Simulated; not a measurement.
## LaCrAsO: which magnetic order is lowest

Aim: find out whether LaCrAsO carries moments, and which collinear order costs least.

Calculated with an electronic-structure code; PBEsol; plane-wave spin-polarised DFT, collinear, default PAW files, self-consistent single point.

## Step 1: The structure

It takes space group P4/nmm (No. 129, tetragonal). The conventional cell has a = 4.041 Å, b = 4.041 Å, c = 8.986 Å, α = 90.00°, β = 90.00°, γ = 90.00°. Nearest to La lie 4 O at 2.36 Å. Cr has 4 As at 2.49 Å nearest. As has 4 Cr at 2.49 Å nearest. O has 4 La at 2.36 Å nearest. Farther neighbours and most contacts between anions are not listed.

## Step 2: Order 1, typed as ferro ++

The first start has every moment pointing the same way.

input.yaml reads:

```yaml
crystal:
  lattice:
    - [4.0412, 0.0, 0.0]
    - [0.0, 4.0412, 0.0]
    - [0.0, 0.0, 8.9863]
  atoms:
    - { symbol: La, position: [0.5, 0.0, 0.1365] }
    - { symbol: La, position: [0.0, 0.5, 0.8635] }
    - { symbol: Cr, position: [0.0, 0.0, 0.5], spin: 2.5 }
    - { symbol: Cr, position: [0.5, 0.5, 0.5], spin: 2.5 }
    - { symbol: As, position: [0.5, 0.0, 0.6625] }
    - { symbol: As, position: [0.0, 0.5, 0.3375] }
    - { symbol: O, position: [0.0, 0.0, 0.0] }
    - { symbol: O, position: [0.5, 0.5, 0.0] }
magnetization:
  spin_polarized: true
kpoints:
  mp_grid: { grid: [8, 8, 4] }
hamiltonian:
  xc: pbesol
scf:
  occupations: { method: fermi_dirac, width: 0.15 }
  lower_state_search: "off"
checkpoint:
  write: ground.run
  compress: false
  write_wavefunctions: false
  write_every: 100000
```

Command:

```bash
$ dft run input.yaml --threads 4 --pin off --max-ram 8192MiB --backend cpu --events-out ev --progress --plain --runs-dir out
```

Numbers of over 12 decimals in the logs are rounded to 6 here.

The program printed:

```text
band count auto-derived: 61 (N_el = 92.0; filled up to band 46; 59 by the electrons, moments and atoms)
Engine: dft, aarch64-unknown-linux-gnu
Pseudopotentials: kind: paw
Pseudopotential: La, paw, valence charge 11, recommended cutoff 420 eV (normal), La.paw
Pseudopotential: Cr, paw, valence charge 14, recommended cutoff 420 eV (normal), Cr.paw
Pseudopotential: As, paw, valence charge 15, recommended cutoff 420 eV (normal), As.paw
Pseudopotential: O, paw, valence charge 6, recommended cutoff 420 eV (normal), O.paw
Functional definition: PBEsol
  exchange = pbesol_x
  correlation = pbesol_c
Crystal: 8 atoms, lattice volume = 146.758 Å³
Basis set: ecut = 420 eV, 2887 PW (Γ)
Bands: 61, of which v1, the nominal top of the filled ones, is band 46 counted from 1 (45 counted from 0)
Symmetry: 16 space group operations
Space group: P4/nmm (ITA 129), of the structure as read, at distance tolerance 5.3e-5 Å
Magnetic group: BNS 129.411 (UNI 1071), of the structure as read, at distance tolerance 5.3e-5 Å
k-points: 45 of 256
Non-local potential: La, projectors of the file, l = 0: 3, l = 1: 2, l = 2: 2, l = 3: 3
Non-local potential: Cr, projectors of the file, l = 0: 3, l = 1: 2, l = 2: 3, l = 3: 1
Non-local potential: As, projectors of the file, l = 0: 2, l = 1: 2, l = 2: 3, l = 3: 1
Non-local potential: O, projectors of the file, l = 0: 2, l = 1: 2, l = 2: 1
PAW form: soft (Blöchl's): semilocal exchange-correlation on the pseudo side does not see the compensation charge
PAW frozen core: La, regenerated for the run's functional, and the local potential with it (the file was generated under x = pbe(κ = 0.804, μ = 0.219515), c = pbe(β = 0.066725))
PAW frozen core: Cr, regenerated for the run's functional, and the local potential with it (the file was generated under x = pbe(κ = 0.804, μ = 0.219515), c = pbe(β = 0.066725))
PAW frozen core: As, regenerated for the run's functional, and the local potential with it (the file was generated under x = pbe(κ = 0.804, μ = 0.219515), c = pbe(β = 0.066725))
PAW frozen core: O, regenerated for the run's functional, and the local potential with it (the file was generated under x = pbe(κ = 0.804, μ = 0.219515), c = pbe(β = 0.066725))
PAW one-centre angular grid: La, 590 points (default); XC on 64 Gauss nodes
PAW one-centre angular grid: Cr, 590 points (default); XC on 64 Gauss nodes
PAW one-centre angular grid: As, 590 points (default); XC on 64 Gauss nodes
PAW one-centre angular grid: O, 110 points (default); XC on 64 Gauss nodes
Initial density: superposition of atomic densities (chi_scale 0.1, normalization cell, long waves 39 % of neutral atoms (reshape's long-wave potential 1.39 eV rms, cloud 2.73 Å wide))
Starting moments: Σ|m| = 5 μB on 2 of 8 sites
Initial wavefunctions: pseudopotential atomic-orbital guess
Functional: x = pbesol(κ = 0.804, μ = 0.123457), c = pbesol(β = 0.046)
SCF iter   1: F=—  HF=-29782.884296 eV  |F-HF|=—  |Δ(HF+E_count)|=         —  Δρ=7.17e-2 (↑6.67e-2 ↓7.17e-2)  dr2=7.76e1  dr2_m=9.21e-1  M=3.958 μB ∫|m|=4.342 μB  β_m=0.30  ethr=3.10e-3  ⟨swp⟩=5.4  Hψ=20418  notcnv=0
preconditioner: auto → Kerker (q_TF=auto, 2.524 Å⁻¹)  [metal: Δε(μ)=0.003 eV  Ē_g=9.260 eV  σ=0.150 eV  W_gap=0.00  n_scr=38 (ndim 8)  ℏωp=22.1 eV  f_vac=0.000  D(μ)=7.39/eV (n_scr^D=56)]
spin=Collinear: Kerker preconditioning applied to the charge; magnetization (m = ρ↑ − ρ↓) channel mixes plain (no charge-response kernel on spin).
SCF iter   2: F=—  HF=-29779.712634 eV  |F-HF|=—  |Δ(HF+E_count)|=    3.17e0  Δρ=4.57e-2 (↑4.57e-2 ↓1.99e-2)  dr2=8.51e0  dr2_m=6.43e-1  M=4.028 μB ∫|m|=4.351 μB  β_m=0.30  ethr=3.10e-3  ⟨swp⟩=3.7  Hψ=12360  notcnv=0
SCF iter   3: F=—  HF=-29779.087494 eV  |F-HF|=—  |Δ(HF+E_count)|=   6.25e-1  Δρ=1.69e-2 (↑1.54e-2 ↓1.69e-2)  dr2=7.77e0  dr2_m=1.17e-1  M=4.246 μB ∫|m|=4.668 μB  β_m=0.30  ethr=3.10e-3  ⟨swp⟩=2.6  Hψ=10062  notcnv=0
SCF iter   4: F=—  HF=-29778.565441 eV  |F-HF|=—  |Δ(HF+E_count)|=   5.22e-1  Δρ=1.21e-2 (↑9.68e-3 ↓1.21e-2)  dr2=5.09e0  dr2_m=4.96e-2  M=4.272 μB ∫|m|=4.733 μB  β_m=1.00  ethr=3.10e-3  ⟨swp⟩=2.6  Hψ=6724  notcnv=0
SCF iter   5: F=—  HF=-29777.938080 eV  |F-HF|=—  |Δ(HF+E_count)|=   6.27e-1  Δρ=8.01e-3 (↑8.01e-3 ↓5.88e-3)  dr2=1.06e0  dr2_m=9.71e-3  M=4.355 μB ∫|m|=4.899 μB  β_m=1.00  ethr=3.10e-3  ⟨swp⟩=3.5  Hψ=10275  notcnv=0
SCF iter   6: F=—  HF=-29777.852114 eV  |F-HF|=—  |Δ(HF+E_count)|=   8.60e-2  Δρ=4.89e-3 (↑4.89e-3 ↓4.28e-3)  dr2=5.55e-1  dr2_m=1.19e-3  M=4.394 μB ∫|m|=4.954 μB  β_m=1.00  ethr=1.15e-3  ⟨swp⟩=2.1  Hψ=6141  notcnv=0
SCF iter   7: F=—  HF=-29777.719965 eV  |F-HF|=—  |Δ(HF+E_count)|=   1.32e-1  Δρ=4.61e-3 (↑4.61e-3 ↓3.66e-3)  dr2=1.15e-1  dr2_m=1.18e-3  M=4.372 μB ∫|m|=4.930 μB  β_m=0.30  ethr=6.04e-4  ⟨swp⟩=3.6  Hψ=10785  notcnv=0
Mixer restart at iter 7: flushing history
spin-set hold released at iteration 7 (site moments contracting): the magnetisation degrees of freedom join the quasi-Newton model from the next iteration; the mixer history was flushed
SCF iter   8: F=—  HF=-29777.713066 eV  |F-HF|=—  |Δ(HF+E_count)|=   6.90e-3  Δρ=2.25e-3 (↑2.25e-3 ↓2.19e-3)  dr2=3.69e-2  dr2_m=1.18e-4  M=4.393 μB ∫|m|=4.956 μB  β_m=0.44  ethr=1.25e-4  ⟨swp⟩=2.5  Hψ=9201  notcnv=0
SCF iter   9: F=—  HF=-29777.715446 eV  |F-HF|=—  |Δ(HF+E_count)|=   2.38e-3  Δρ=1.75e-3 (↑1.75e-3 ↓1.29e-3)  dr2=2.45e-2  dr2_m=2.19e-4  M=4.386 μB ∫|m|=4.947 μB  β_m=0.50  ethr=4.01e-5  ⟨swp⟩=2.8  Hψ=8783  notcnv=0
SCF iter  10: F=—  HF=-29777.714478 eV  |F-HF|=—  |Δ(HF+E_count)|=   9.69e-4  Δρ=7.83e-4 (↑7.83e-4 ↓6.15e-4)  dr2=4.11e-3  dr2_m=5.21e-5  M=4.399 μB ∫|m|=4.966 μB  β_m=0.54  ethr=2.67e-5  ⟨swp⟩=2.0  Hψ=5954  notcnv=0
SCF iter  11: F=—  HF=-29777.713884 eV  |F-HF|=—  |Δ(HF+E_count)|=   5.94e-4  Δρ=2.58e-4 (↑2.58e-4 ↓2.48e-4)  dr2=6.80e-4  dr2_m=4.12e-6  M=4.397 μB ∫|m|=4.963 μB  β_m=0.77  ethr=4.47e-6  ⟨swp⟩=2.0  Hψ=7553  notcnv=0
SCF iter  12: F=—  HF=-29777.713877 eV  |F-HF|=—  |Δ(HF+E_count)|=   6.78e-6  Δρ=7.25e-5 (↑7.25e-5 ↓7.01e-5)  dr2=5.47e-5  dr2_m=1.85e-7  M=4.396 μB ∫|m|=4.962 μB  β_m=0.81  ethr=7.39e-7  ⟨swp⟩=2.0  Hψ=7516  notcnv=0
SCF iter  13: F=—  HF=-29777.713887 eV  |F-HF|=—  |Δ(HF+E_count)|=   1.00e-5  Δρ=2.76e-5 (↑2.76e-5 ↓2.72e-5)  dr2=1.92e-5  dr2_m=1.41e-7  M=4.395 μB ∫|m|=4.961 μB  β_m=0.89  ethr=5.95e-8  ⟨swp⟩=2.1  Hψ=7692  notcnv=0
SCF iter  14: F=—  HF=-29777.713885 eV  |F-HF|=—  |Δ(HF+E_count)|=   1.73e-6  Δρ=1.89e-5 (↑1.89e-5 ↓1.68e-5)  dr2=8.30e-6  dr2_m=6.76e-9  M=4.395 μB ∫|m|=4.961 μB  β_m=0.80  ethr=2.09e-8  ⟨swp⟩=2.0  Hψ=8591  notcnv=0
SCF iter  15: F=—  HF=-29777.713884 eV  |F-HF|=—  |Δ(HF+E_count)|=   1.21e-6  Δρ=2.44e-5 (↑2.44e-5 ↓1.30e-5)  dr2=5.56e-6  dr2_m=5.86e-8  M=4.395 μB ∫|m|=4.961 μB  β_m=0.71  ethr=9.03e-9  ⟨swp⟩=2.0  Hψ=8680  notcnv=0
SCF iter  16: F=—  HF=-29777.713884 eV  |F-HF|=—  |Δ(HF+E_count)|=   5.42e-7  Δρ=1.07e-5 (↑1.07e-5 ↓4.83e-6)  dr2=8.52e-7  dr2_m=1.82e-8  M=4.395 μB ∫|m|=4.960 μB  β_m=0.78  ethr=6.04e-9  ⟨swp⟩=1.5  Hψ=5577  notcnv=0
SCF iter  17: F=-29777.713884 eV  HF=-29777.713884 eV  |F-HF|=1.39e-8  |Δ(HF+E_count)|=   4.37e-8  Δρ=2.25e-6 (↑1.84e-6 ↓2.25e-6)  dr2=3.65e-8  dr2_m=2.71e-10  M=4.394 μB ∫|m|=4.960 μB  ethr=1.09e-10  ⟨swp⟩=2.0  Hψ=15047  notcnv=0
SCF 1 converged in 17 iterations: F = -29777.713884 eV  dr2 = 3.65e-8
  greatest PAW one-centre occupation: 1.000 electrons in one spin orbital (limit 2), on the Cr atom at site 3 (counted from 0), in its partial waves of l = 0
SCF converged after 17 iterations
Magnetization: 4.3945 μB (48.1972 up, 43.8028 down)
Absolute magnetization: 4.9594 μB (∫|ρ↑−ρ↓|, with the PAW one-centre terms)
Spin contamination: 0.1577 ħ² per cell (⟨S²⟩ above its minimum at these occupations)
Per-site moments (μB) at R_I (Å): [(-0.00390515, 0.975058), (-0.00390515, 0.975058), (2.051834, 1.028377), (2.051834, 1.028377), (-0.075143, 1.028377), (-0.075143, 1.028377), (8.606632432325663e-5, 0.975058), (8.60663243232224e-5, 0.975058)]
Free energy (F): -29777.713884 eV
Harris-Foulkes:  -29777.713884 eV  (|F-HF|=1.39e-8)
Internal energy: -29777.407553 eV  (E = F + TS)
E sigma→0 (E₀):  -29777.560718 eV
Entropy (-TS):   -0.306331 eV (-38.291 meV/atom)
Fermi energy:    12.292482 eV
--- Per-component energies (eV) ---
  E_band       = -897.952758
  E_kinetic    = 1628.188780
  E_local      = -9420.005723  (includes V_loc(G=0)·N_el)
  E_nonlocal   = -876.821050
  E_hartree    = 4496.540060
  E_xc         = -857.232243
  E_vxc        = -995.429612  (∫ρ·V_xc dr)
  E_paw        = -16889.526140  (= ΣΔE_a)
  E_vpaw       = -226.973654  (= ΣTr[D̂ρ^β])
  E_aug_tail   = 0.005473  (compensation charges beyond the density's cutoff)
  E_ewald      = -7861.219160
  E_core_change = 2.662451  (= ΣΔE_core)
  E_smearing   = -0.306331  (= −TS)
  E_closure    = 0.000000  (closes the sum)
  Σ components = -29777.713884   (vs F -29777.713884, Δ=0.00e0)
```

The job ended after 18 s (4 threads of Arm Neoverse V2, shared host; peak memory 0.93 GiB).

Site moment by atom:

```
atom  site moment (μB)
 La1              0.00
 La2              0.00
 Cr3              2.05
 Cr4              2.05
 As5             -0.08
 As6             -0.08
  O7              0.00
  O8              0.00
```

The run ends ferromagnetic, with moments up to 2.05 μB.

## Step 3: Start 2: antiferro +−

Now an order with opposed moments, at the same cutoff and smearing.

Edit input.yaml of step 2 so:

```diff
@@ -9,3 +9,3 @@
     - { symbol: Cr, position: [0.0, 0.0, 0.5], spin: 2.5 }
-    - { symbol: Cr, position: [0.5, 0.5, 0.5], spin: 2.5 }
+    - { symbol: Cr, position: [0.5, 0.5, 0.5], spin: -2.5 }
     - { symbol: As, position: [0.5, 0.0, 0.6625] }
```

The program printed:

```text
[...]
Crystal: 8 atoms, lattice volume = 146.758 Å³
Basis set: ecut = 420 eV, 2887 PW (Γ)
Bands: 61, of which v1, the nominal top of the filled ones, is band 46 counted from 1 (45 counted from 0)
Symmetry: 8 space group operations
[...]
k-points: 45 of 256 (time reversal used)
[...]
Starting moments: Σ|m| = 5 μB on 2 of 8 sites
Starting magnetic order: antiferromagnet; an inversion exchanges its spin sublattices: spin-degenerate at every k-point
[...]
SCF iter   1: F=—  HF=-29783.069688 eV  |F-HF|=—  |Δ(HF+E_count)|=         —  Δρ=6.77e-2 (↑6.77e-2 ↓6.77e-2)  dr2=8.21e1  dr2_m=3.92e-1  M=-0.000 μB ∫|m|=4.954 μB  β_m=0.30  ethr=3.10e-3  ⟨swp⟩=5.3  Hψ=20617  notcnv=0
[...]
SCF iter  22: F=-29777.945599 eV  HF=-29777.945599 eV  |F-HF|=2.97e-8  |Δ(HF+E_count)|=   1.21e-8  Δρ=1.99e-6 (↑1.42e-6 ↓1.99e-6)  dr2=3.31e-8  dr2_m=1.35e-9  M=-0.000 μB ∫|m|=5.665 μB  ethr=1.09e-10  ⟨swp⟩=2.0  Hψ=9947  notcnv=0
SCF 1 converged in 22 iterations: F = -29777.945599 eV  dr2 = 3.31e-8
[...]
SCF converged after 22 iterations
Magnetization: -0.0000 μB (46.0000 up, 46.0000 down)
Absolute magnetization: 5.6751 μB (∫|ρ↑−ρ↓|, with the PAW one-centre terms)
[...]
Per-site moments (μB) at R_I (Å): [(6.257516655530429e-8, 0.975058), (6.257516666934257e-8, 0.975058), (2.364325, 1.028377), (-2.364327, 1.028377), (4.520099869984979e-7, 1.028377), (4.5200998732730654e-7, 1.028377), (-0.00784648, 0.975058), (0.00784627, 0.975058)]
Free energy (F): -29777.945599 eV
[...]
Internal energy: -29777.677274 eV  (E = F + TS)
E sigma→0 (E₀):  -29777.811437 eV
Entropy (-TS):   -0.268325 eV (-33.541 meV/atom)
Fermi energy:    12.105480 eV
[...]
```

Elapsed: 38 s, on 4 threads; peak memory 0.89 GiB; 2.5 min of CPU time.

Site moment by atom:

```
atom  site moment (μB)
 La1              0.00
 La2              0.00
 Cr3              2.36
 Cr4             -2.36
 As5              0.00
 As6              0.00
  O7             -0.01
  O8              0.01
```

The run ends antiferromagnetic, with moments up to 2.36 μB, 29.0 meV an atom below the first run in free energy.

## Step 4: Start 3: antiferro q=(0,1/2,0) +−+−

Wavevectors q are in fractions of the reciprocal vectors of the first cell as typed.

This order needs a doubled cell of 16 atoms.

input.yaml reads:

```yaml
crystal:
  lattice:
    - [4.0412, 0.0, 0.0]
    - [0.0, 8.0824, 0.0]
    - [0.0, 0.0, 8.9863]
  atoms:
    - { symbol: La, position: [0.5, 0.0, 0.1365] }
    - { symbol: La, position: [0.5, 0.5, 0.1365] }
    - { symbol: La, position: [0.0, 0.25, 0.8635] }
    - { symbol: La, position: [0.0, 0.75, 0.8635] }
    - { symbol: Cr, position: [0.0, 0.0, 0.5], spin: 2.5 }
    - { symbol: Cr, position: [0.0, 0.5, 0.5], spin: -2.5 }
    - { symbol: Cr, position: [0.5, 0.25, 0.5], spin: 2.5 }
    - { symbol: Cr, position: [0.5, 0.75, 0.5], spin: -2.5 }
    - { symbol: As, position: [0.5, 0.0, 0.6625] }
    - { symbol: As, position: [0.5, 0.5, 0.6625] }
    - { symbol: As, position: [0.0, 0.25, 0.3375] }
    - { symbol: As, position: [0.0, 0.75, 0.3375] }
    - { symbol: O, position: [0.0, 0.0, 0.0] }
    - { symbol: O, position: [0.0, 0.5, 0.0] }
    - { symbol: O, position: [0.5, 0.25, 0.0] }
    - { symbol: O, position: [0.5, 0.75, 0.0] }
magnetization:
  spin_polarized: true
kpoints:
  mp_grid: { grid: [8, 4, 4] }
hamiltonian:
  xc: pbesol
scf:
  occupations: { method: fermi_dirac, width: 0.15 }
  lower_state_search: "off"
checkpoint:
  write: ground.run
  compress: false
  write_wavefunctions: false
  write_every: 100000
```

The program printed:

```text
[...]
Crystal: 16 atoms, lattice volume = 293.516 Å³
Basis set: ecut = 420 eV, 5749 PW (Γ)
Bands: 120, of which v1, the nominal top of the filled ones, is band 92 counted from 1 (91 counted from 0)
Symmetry: 4 space group operations
[...]
k-points: 50 of 128
[...]
Starting moments: Σ|m| = 10 μB on 4 of 16 sites
[...]
Free energy (F): -59555.396623 eV
[...]
Internal energy: -59554.696730 eV  (E = F + TS)
E sigma→0 (E₀):  -59555.046676 eV
Entropy (-TS):   -0.699893 eV (-43.743 meV/atom)
Fermi energy:    12.240133 eV
[...]
[key lines of the parts left out:]
SCF converged after 19 iterations
Magnetization: 0.0000 μB (92.0000 up, 92.0000 down)
```

The job ended after 48 s (4 threads; peak memory 2.5 GiB; 3.2 min of CPU time).

Site moment by atom:

```csv
atom,site moment (μB)
La1,0.00
La2,0.00
La3,0.00
La4,0.00
Cr5,2.20
Cr6,-2.20
Cr7,2.20
Cr8,-2.20
As9,-0.04
As10,0.04
As11,-0.04
As12,0.04
O13,0.00
O14,0.00
O15,0.00
O16,0.00
```

The run ends antiferromagnetic, with moments up to 2.20 μB, 1.95 meV an atom above the first run in free energy.

## Step 5: Run 4 (antiferro q=(1/2,1/2,0) +−+−)

The density is converged from the given moments; the state reached depends on that start.

The cell is doubled to 16 atoms to hold this order.

This run holds the same structure in another cell (a 4.041 → 8.082 Å, b 8.082 → 5.715 Å, γ 90.0 → 45.0°).

input.yaml reads:

```yaml
crystal:
  lattice:
    - [8.0824, 0.0, 0.0]
    - [4.0412, 4.0412, 0.0]
    - [0.0, 0.0, 8.9863]
  atoms:
    - { symbol: La, position: [0.25, 0.0, 0.1365] }
    - { symbol: La, position: [0.75, 0.0, 0.1365] }
    - { symbol: La, position: [0.75, 0.5, 0.8635] }
    - { symbol: La, position: [0.25, 0.5, 0.8635] }
    - { symbol: Cr, position: [0.0, 0.0, 0.5], spin: 2.5 }
    - { symbol: Cr, position: [0.5, 0.0, 0.5], spin: -2.5 }
    - { symbol: Cr, position: [0.0, 0.5, 0.5], spin: 2.5 }
    - { symbol: Cr, position: [0.5, 0.5, 0.5], spin: -2.5 }
    - { symbol: As, position: [0.25, 0.0, 0.6625] }
    - { symbol: As, position: [0.75, 0.0, 0.6625] }
    - { symbol: As, position: [0.75, 0.5, 0.3375] }
    - { symbol: As, position: [0.25, 0.5, 0.3375] }
    - { symbol: O, position: [0.0, 0.0, 0.0] }
    - { symbol: O, position: [0.5, 0.0, 0.0] }
    - { symbol: O, position: [0.0, 0.5, 0.0] }
    - { symbol: O, position: [0.5, 0.5, 0.0] }
magnetization:
  spin_polarized: true
kpoints:
  mp_grid: { grid: [4, 8, 4] }
hamiltonian:
  xc: pbesol
scf:
  occupations: { method: fermi_dirac, width: 0.15 }
  lower_state_search: "off"
checkpoint:
  write: ground.run
  compress: false
  write_wavefunctions: false
  write_every: 100000
```

The program printed:

```text
[...]
Crystal: 16 atoms, lattice volume = 293.516 Å³
Basis set: ecut = 420 eV, 5763 PW (Γ)
Bands: 120, of which v1, the nominal top of the filled ones, is band 92 counted from 1 (91 counted from 0)
[... 1 set-up line as in the run before ...]
[...]
k-points: 39 of 128
[...]
Starting moments: Σ|m| = 10 μB on 4 of 16 sites
[...]
Free energy (F): -59555.223988 eV
[...]
Internal energy: -59554.474873 eV  (E = F + TS)
E sigma→0 (E₀):  -59554.849431 eV
Entropy (-TS):   -0.749115 eV (-46.820 meV/atom)
Fermi energy:    12.214080 eV
[...]
[key lines of the parts left out:]
SCF converged after 20 iterations
Magnetization: 0.0000 μB (92.0000 up, 92.0000 down)
```

It took 37 s on 4 threads; peak memory 2.1 GiB.

The run ends antiferromagnetic, with moments up to 2.20 μB, 12.7 meV an atom above the first run in free energy.

## Step 6: Ranking

Lowest of the starts tried; no proof of the ground state. Ranking, by row:

| typed order | final state | order kept | energy over the lowest (meV an atom) | energy (meV a magnetic atom) | largest moment (μB) | net moment (μB a cell) | atoms |
| --- | --- | --- | --- | --- | --- | --- | --- |
| antiferro +- | antiferromagnetic | yes | 0 | 0 | 2.364 | 0 | 8 |
| ferro ++ | ferromagnetic | yes | 28.96 | 115.9 | 2.052 | 4.394 | 8 |
| antiferro q=(0,1/2,0) +-+- | antiferromagnetic | yes | 30.91 | 123.6 | 2.201 | 0 | 16 |
| antiferro q=(1/2,1/2,0) +-+- | antiferromagnetic | yes | 41.7 | 166.8 | 2.202 | 0 | 16 |

## Step 7: Do the couplings give these energies?

Couplings from a run on the lowest state (constrained moments), the nearest shells, then any above a tenth of the largest J:

```csv
pair,distance (Å),mean J (meV),range within the shell (meV)
Cr–Cr,2.86,-10.4,0
Cr–Cr,4.04,19.5,0
Cr–Cr,5.72,-4.12,0
Cr–Cr,6.39,0.487,0
Cr–Cr,8.08,-0.0905,0
Cr–Cr,8.57,-0.669,0
Cr–Cr,8.99,0.00705,0
Cr–Cr,9.04,0.381,0
```

With E = −Σ J e·e over ordered pairs, summed pair by pair out to 11.43 Å, the orders cost (meV a magnetic atom):

```
                 typed order  self-consistent  from the couplings
                antiferro +-              0.0                 0.0
                    ferro ++            115.9                86.0
  antiferro q=(0,1/2,0) +-+-            123.6                91.2
antiferro q=(1/2,1/2,0) +-+-            166.8               205.3
```

## Step 8: What came out

```
lowest state found                : antiferromagnetic (typed antiferro +−)
largest site moment in that state : 2.36 μB
net moment a cell in that state   : 0 μB
next state                        : ferromagnetic, 116 meV a magnetic atom higher
```

Of the runs that finished, the antiferromagnetic state from the start «antiferro +−» lies lowest, with moments up to 2.36 μB, 116 meV a magnetic atom below the next, a ferromagnetic state. A coupling run on the lowest state with moments reads a negative rotation (-0.43 meV a cell at q = (0.00, 0.00, -0.50) of its cell, a point of a coarse mesh), so another order, collinear or not, may lie lower; for orders in the ranking the self-consistent energies outweigh this reading. The couplings rank the orders as the self-consistent runs do; the largest miss is 38.5 meV, on an order at 167 meV.

What this leaves open: Only free energies at a smearing of 0.15 eV are compared; with states at the Fermi level the differences shift at zero width. Only 4 distinct end states were reached, which is no proof of the ground state: further patterns and wavevectors are not in the ranking. The cell is a database entry; whether it is the phase that this substance takes at low temperature was not checked, so the results belong to this structure alone. The program's own search for lower states was off in the run that this rests on. This state has no gap, for one spin at least. Whether the real crystal is a metal was not checked: correlation or a distortion that this level or cell lacks can open a gap in such compounds.

[Logs and program files are shortened in this print: banners, set-up blocks, solver, clock and traceback lines can be left out without a mark of their own.]

[Logs are printed without paths, hosts, clocks, repeated set-up lines and the standing remarks that a program may print on its own settings, such as how far it seeks lower states.]

[Hosts, paths, dates, database ids (printed as entryN), source tags and the programs' standing remarks are cut or masked in the printed files.]

[Where a cell is said to come from a database of computed structures, the database is the Materials Project.]
